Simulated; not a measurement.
# Be (P6_3/mmc, 2 atoms in the cell): energy less the reference against strain, fitted and tested on a withheld row

System: Be (P6_3/mmc, 2 atoms in the cell), 2 Be in the cell. From the study “Be (P6_3/mmc, 2 atoms in the cell) under biaxial strain in the (0001) plane, that of a and b”.

Method: DFT LDA, scalar-relativistic, plane waves, PAW; PAW set soft_1. Settings shared by all rows: cutoff 420 eV. The PAW files were made for PBE; the program adapts parts of them to the functional of the run, but their partial waves stay those of PBE, an approximation that was not tested in this session. Only the zone centre was solved, so an instability at another wavevector cannot show here.

Stress is positive in compression; energies are extrapolated to zero smearing, and E0 is that at rest; the edges not held and the atoms are relaxed in each cell; all runs use 24×24×12 k points and Methfessel-Paxton smearing of 0.2 eV.

Results; the value marked ? is withheld:

```tsv
strain (%)	energy less the reference (meV/atom)
-4	30.09
-3	16.53
-2	7.18
-1	?
0	0.00
1	1.63
2	6.37
3	14.01
4	24.32
```

**Question.** What energy less the reference should the row at strain = -1 % hold? Fit a suitable law to the other rows.

**Law.** Counted from rest, the energy starts with the square of the strain, and a cubic term holds the first anharmonic part. In symbols, E = c2 x² + c3 x³, x in %, with energy less the reference in meV/atom.

**Fit.** Least squares on 7 rows gives c2 = 1.6991 and c3 = -0.04539.

```tsv
strain (%)	computed	fit	computed − fit
-4	30.09	30.091	-0.001
-3	16.53	16.517	0.013
-2	7.18	7.160	0.020
1	1.63	1.654	-0.024
2	6.37	6.433	-0.063
3	14.01	14.066	-0.056
4	24.32	24.281	0.039
```

The cubic term is negative, so stretching costs less than compression of the same size.

**Prediction.** At strain = -1 % the law predicts 1.744 meV/atom. The computed value is 1.76 meV/atom, 0.016 above the prediction. The row lies between fitted rows, so this is an interpolation. The miss is smaller than the rms residual of the fit, 0.038.

Measured cost of this study's runs, whether or not they are used above (LDA, Be, 2 atoms, cutoff 420 eV), all on 4 threads of Arm Neoverse V2, shared host:

| run | k-mesh | runs | wall time |
| --- | --- | --- | --- |
| cell relaxation | 9×9×6 | 1 | 0.68 s |
| cell relaxation | 21×21×12 | 1 | 2.2 s |
| cell relaxation | 24×24×12 | 9 | 2.6 to 2.9 s each |
| DFPT phonons | 24×24×12 | 9 | 4.7 to 5.1 s each |

[Logs are printed without paths, hosts, clocks, repeated set-up lines and the standing remarks that a program may print on its own settings, such as how far it seeks lower states.]

[Hosts, paths, dates, database ids (printed as entryN), source tags and the programs' standing remarks are cut or masked in the printed files.]
